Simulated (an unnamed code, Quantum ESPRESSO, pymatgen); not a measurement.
# How much do settings and programs move the PBE cell of PbO2 (Plattnerite)?

The experiment: a structure determination of PbO2 (Plattnerite) (doi:10.1107/S0567740880008813, 1980; from the Crystallography Open Database) gives coordinates of symmetry P4_2/mnm and, in the standard setting, a = 4.9578 Å, c = 3.3878 Å; the temperature isn't stated. Of 2 other database entries left by a screen for date, conditions and known doubts (one for each paper, copies merged, outliers from papers on other subjects dropped), 2 agree within 0.3 % on the edges; their volumes differ by -0.1 to 0.0 %. The database also has entries of this formula in Pnma, Fm-3m and Pbcn, which weren't examined. The calculations give a static lattice, without the thermal and zero-point expansion that the measured cell holds, so a cell somewhat smaller than measured can be the better one. Before PBE is judged against this, how far do numerical settings and the program move its result?

Calculated with the unnamed code; plane-wave DFT, scalar-relativistic, without spin-orbit coupling; levels PBE, program as each step says.

This is a report of a sequence of runs, with most program output left out.

## (1) Starting point

The structure is tetragonal, space group P4_2/mnm (No. 136). The conventional cell has a = 4.958 Å, b = 4.958 Å, c = 3.388 Å, α = 90.00°, β = 90.00°, γ = 90.00°. Pb has 6 O at 2.15 to 2.17 Å nearest. Nearest to O lie 3 Pb at 2.15 to 2.17 Å. Farther neighbours and most contacts between anions are not listed.

Coordinates:

```cif
data_structure
_symmetry_space_group_name_H-M 'P4_2/mnm'
_symmetry_Int_Tables_number 136
_cell_length_a 4.9577
_cell_length_b 4.9577
_cell_length_c 3.3879
_cell_angle_alpha 90.000
_cell_angle_beta 90.000
_cell_angle_gamma 90.000
_cell_volume 83.27
loop_
_atom_site_label
_atom_site_type_symbol
_atom_site_symmetry_multiplicity
_atom_site_Wyckoff_symbol
_atom_site_fract_x
_atom_site_fract_y
_atom_site_fract_z
_atom_site_occupancy
Pb1 Pb 2 a 0.00000 0.00000 0.00000 1
O1 O 4 f 0.30720 0.30720 0.00000 1
```

## (2) PBE, the base run

PBE is the base level; it sets the cell against which the other runs are read. The cutoff is 420 eV.

Contents of input.yaml:

```yaml
crystal:
  lattice:
    - [4.9577, 0.0, 0.0]
    - [0.0, 4.9577, 0.0]
    - [0.0, 0.0, 3.3879]
  atoms:
    - { symbol: Pb, position: [0.0, 0.0, 0.0] }
    - { symbol: Pb, position: [0.5, 0.5, 0.5] }
    - { symbol: O, position: [0.3072, 0.3072, 0.0] }
    - { symbol: O, position: [0.1928, 0.8072, 0.5] }
    - { symbol: O, position: [0.6928, 0.6928, 0.0] }
    - { symbol: O, position: [0.8072, 0.1928, 0.5] }
kpoints:
  mp_grid: { grid: [6, 6, 8] }
scf:
  occupations: { method: fermi_dirac, width: 0.05 }
hamiltonian:
  xc: pbe
  pseudopotentials: { kind: paw, paw: { folder: soft_1 } }
relax:
  f_tol: 0.01
  max_steps: 60
  cell: { stress_tol: 0.02 }
output:
  forces: true
  stress: true
  write_density: true
  write_potential: true
  elf: true
  volumetric_format: npy
```

Run with:

```sh
$ dft run input.yaml --threads 4 --pin off --max-ram 10240MiB --backend cpu --events-out ev --progress --plain --runs-dir out
```

Wall time 22 s (4 threads of Arm Neoverse V1, shared host); peak memory 0.46 GiB.

The steps of the relaxation:

```
step  energy less that of the first step (eV)  largest force component (eV/Å)  pressure (GPa)  volume (Å³)
   1                                   0.0000                          0.0426            8.99        83.27
   2                                  -0.1254                          0.0325           -0.48        88.82
   3                                  -0.1269                          0.0280           -0.06        88.57
   4                                  -0.1271                          0.0010           -0.02        88.58
   5                                  -0.1273                          0.0005            0.04        88.59
   6                                  -0.1272                          0.0000            0.00        88.62
  7*                                  -0.1443                          0.0003            0.34        88.62
   8                                  -0.1441                          0.0003            0.02        88.90
   9                                  -0.1440                          0.0000            0.00        88.92
 10*                                  -0.1447                          0.0001            0.00        88.92
```

Relaxation steps marked * repeat the geometry before them on a plane-wave basis chosen anew for their cell, so energy and pressure can jump there.

Forces are held to the 16 operations that the run works with; a distortion that breaks them can't arise in this run.

| conventional cell, symmetrised | before | after | change |
| --- | --- | --- | --- |
| a (Å) | 4.958 | 5.082 | +2.5 % |
| b (Å) | 4.958 | 5.082 | +2.5 % |
| c (Å) | 3.388 | 3.443 | +1.6 % |
| volume (Å³/atom) | 13.88 | 14.82 | +6.8 % |

The relaxed structure:

```xyz
6
Lattice="5.0823 0.0000 0.0000 0.0000 5.0823 0.0000 0.0000 0.0000 3.4425" Properties=species:S:1:pos:R:3 pbc="T T T"
Pb    0.0000    0.0000    0.0000
Pb    2.5412    2.5412    1.7213
O     1.5653    1.5653    0.0000
O     0.9759    4.1065    1.7213
O     3.5171    3.5171    0.0000
O     4.1065    0.9759    1.7213
```

Conventional cell: a = 5.0823 Å (+2.51 %), c = 3.4425 Å (+1.61 %); volume 14.820 Å³ an atom.

PBE: volume error +6.8 %.

## (3) PBE, cutoff 300 eV

This run takes the base input with another plane-wave cutoff. Stress converges more slowly with the basis than energy does, so cells feel a low cutoff first.

input.yaml: that of step 2 with these lines changed.

```diff
@@ -26,5 +26,3 @@
   stress: true
-  write_density: true
-  write_potential: true
-  elf: true
-  volumetric_format: npy
+basis:
+  ecutwfc: 300
```

It took 32 s on 4 threads; peak memory 0.4 GiB.

Conventional cell: a = 5.0864 Å (+2.59 %), c = 3.4356 Å (+1.41 %); volume 14.814 Å³ an atom.

PBE, cutoff 300 eV: volume error +6.7 %, against +6.8 % for PBE; the edges move by 0.20 % at most.

## (4) PBE, cutoff 600 eV

input.yaml: that of step 3 with these lines changed.

```diff
@@ -27,2 +27,2 @@
 basis:
-  ecutwfc: 300
+  ecutwfc: 600
```

Wall time 20 s (4 threads); peak memory 0.56 GiB.

Conventional cell: a = 5.0827 Å (+2.52 %), c = 3.4420 Å (+1.60 %); volume 14.820 Å³ an atom.

PBE, cutoff 600 eV: volume error +6.8 %, against +6.8 % for PBE; the edges move by 0.01 % at most.

## (5) PBE, k-mesh 8×8×10

This run takes the base input with another k-mesh, to see whether the cell has converged in Brillouin-zone sampling.

input.yaml: that of step 4 with these lines changed.

```diff
@@ -13,3 +13,3 @@
 kpoints:
-  mp_grid: { grid: [6, 6, 8] }
+  mp_grid: { grid: [8, 8, 10] }
 scf:
@@ -26,3 +26 @@
   stress: true
-basis:
-  ecutwfc: 600
```

It took 36 s on 4 threads; peak memory 0.52 GiB; 2.3 min of CPU time.

Conventional cell: a = 5.0812 Å (+2.49 %), c = 3.4442 Å (+1.67 %); volume 14.821 Å³ an atom.

PBE, k-mesh 8×8×10: volume error +6.8 %, against +6.8 % for PBE; the edges move by 0.05 % at most.

## (6) PBE, smearing 0.01 eV

This run takes the base input with another smearing width, since occupation smearing acts like an electronic temperature.

input.yaml: that of step 5 with these lines changed.

```diff
@@ -13,5 +13,5 @@
 kpoints:
-  mp_grid: { grid: [8, 8, 10] }
+  mp_grid: { grid: [6, 6, 8] }
 scf:
-  occupations: { method: fermi_dirac, width: 0.05 }
+  occupations: { method: fermi_dirac, width: 0.01 }
 hamiltonian:
```

The job ended after 21 s (4 threads; peak memory 0.45 GiB).

Conventional cell: a = 5.0827 Å (+2.52 %), c = 3.4415 Å (+1.58 %); volume 14.818 Å³ an atom.

PBE, smearing 0.01 eV: volume error +6.8 %, against +6.8 % for PBE; the edges move by 0.03 % at most.

## (7) PBE (QE, GBRV)

PBE is run once more in Quantum ESPRESSO, as an independent check.

Contents of pw.in:

```
&control
  calculation = 'vc-relax'
  pseudo_dir = './'
  outdir = './tmp'
  disk_io = 'none'
  tstress = .true.
  tprnfor = .true.
  forc_conv_thr = 3.89e-04
  etot_conv_thr = 1.0e-4
  nstep = 60
/
&system
  ibrav = 0
  nat = 6
  ntyp = 2
  ecutwfc = 40
  ecutrho = 240
  occupations = 'smearing'
  smearing = 'fd'
  degauss = 0.00367
/
&electrons
  conv_thr = 3.0e-08
  mixing_beta = 0.4
  electron_maxstep = 120
/
&ions
/
&cell
  press_conv_thr = 0.15
/
ATOMIC_SPECIES
  Pb 207.200 pb_pbe_v1.uspp.F.UPF
  O 15.999 o_pbe_v1.2.uspp.F.UPF
CELL_PARAMETERS angstrom
  4.95770000 0.00000000 0.00000000
  0.00000000 4.95770000 0.00000000
  0.00000000 0.00000000 3.38790000
ATOMIC_POSITIONS crystal
  Pb 0.00000000 0.00000000 0.00000000
  Pb 0.50000000 0.50000000 0.50000000
  O 0.30720000 0.30720000 0.00000000
  O 0.19280000 0.80720000 0.50000000
  O 0.69280000 0.69280000 0.00000000
  O 0.80720000 0.19280000 0.50000000
K_POINTS automatic
  6 6 8 0 0 0
```

Run with:

```sh
$ OMP_NUM_THREADS=1 mpirun -n 4 pw.x -nk 4 -in pw.in > pw.x.log
```

Conventional cell: a = 5.0739 Å (+2.34 %), c = 3.4380 Å (+1.48 %); volume 14.752 Å³ an atom.

PBE (QE, GBRV): volume error +6.3 %, against +6.8 % for PBE; the edges move by 0.17 % at most.

## (8) Side by side

| run | Δa (%) | Δc (%) | c/a | ΔV (%) | largest atom shift from the start (Å) | wall time |
| --- | --- | --- | --- | --- | --- | --- |
| PBE | +2.51 | +1.61 | 0.6773 | +6.8 | 0.006 | 22 s |
| PBE, cutoff 300 eV | +2.59 | +1.41 | 0.6755 | +6.7 | 0.009 | 32 s |
| PBE, cutoff 600 eV | +2.52 | +1.60 | 0.6772 | +6.8 | 0.006 | 20 s |
| PBE, k-mesh 8×8×10 | +2.49 | +1.67 | 0.6778 | +6.8 | 0.006 | 36 s |
| PBE, smearing 0.01 eV | +2.52 | +1.58 | 0.6771 | +6.8 | 0.006 | 21 s |
| PBE (QE, GBRV) | +2.34 | +1.48 | 0.6776 | +6.3 | 0.005 | – |

The measured c/a is 0.6833. Shifts are changes of fractional coordinates times the final cell. The unnamed code times are on 4 threads of Arm Neoverse V1, shared host.

## (9) Results

| Property | Result |
| --- | --- |
| measured volume | 13.879 Å³ an atom |
| PBE, base settings | 14.820 Å³ an atom (+6.8 %) |
| range over the runs of the table | +6.3 to +6.8 % |

**Reading.** Among the runs of the table, settings and programs move the PBE volume by 0.5 points at most (PBE (QE, GBRV)) and single edges by 0.20 %, against a volume error of +6.8 % in the base run. A denser mesh and a higher cutoff move no edge by more than 0.06 %. Across programs and their potentials the volume differs by -0.5 points (PBE (QE, GBRV)); their own cutoffs and meshes weren't tested, so this compares set-ups and not programs. Thermal and zero-point motion add to the measured volume, from a few tenths of a percent in stiff or open networks to a few percent in soft salts, soft metals and crystals of the lightest elements. A static lattice lacks it, so the fair target lies below the measured volume, by an amount that wasn't calculated. The base run ends metallic, which semilocal functionals often give for oxides and halides that have a gap; the true state of PbO2 (Plattnerite) wasn't checked here. No run shown here has spin-orbit coupling, which can matter for elements this heavy. The series held 17 more runs that this account leaves out, of which 6 used unsound settings on purpose. Their results may lie outside the ranges given here.

[Logs are printed without paths, hosts, clocks, repeated set-up lines and the standing remarks that a program may print on its own settings, such as how far it seeks lower states.]

[Hosts, paths, dates, database ids (printed as entryN), source tags and the programs' standing remarks are cut or masked in the printed files.]

[Quantum ESPRESSO's closing line is left out.]

[This study's Quantum ESPRESSO runs used version 7.5.]
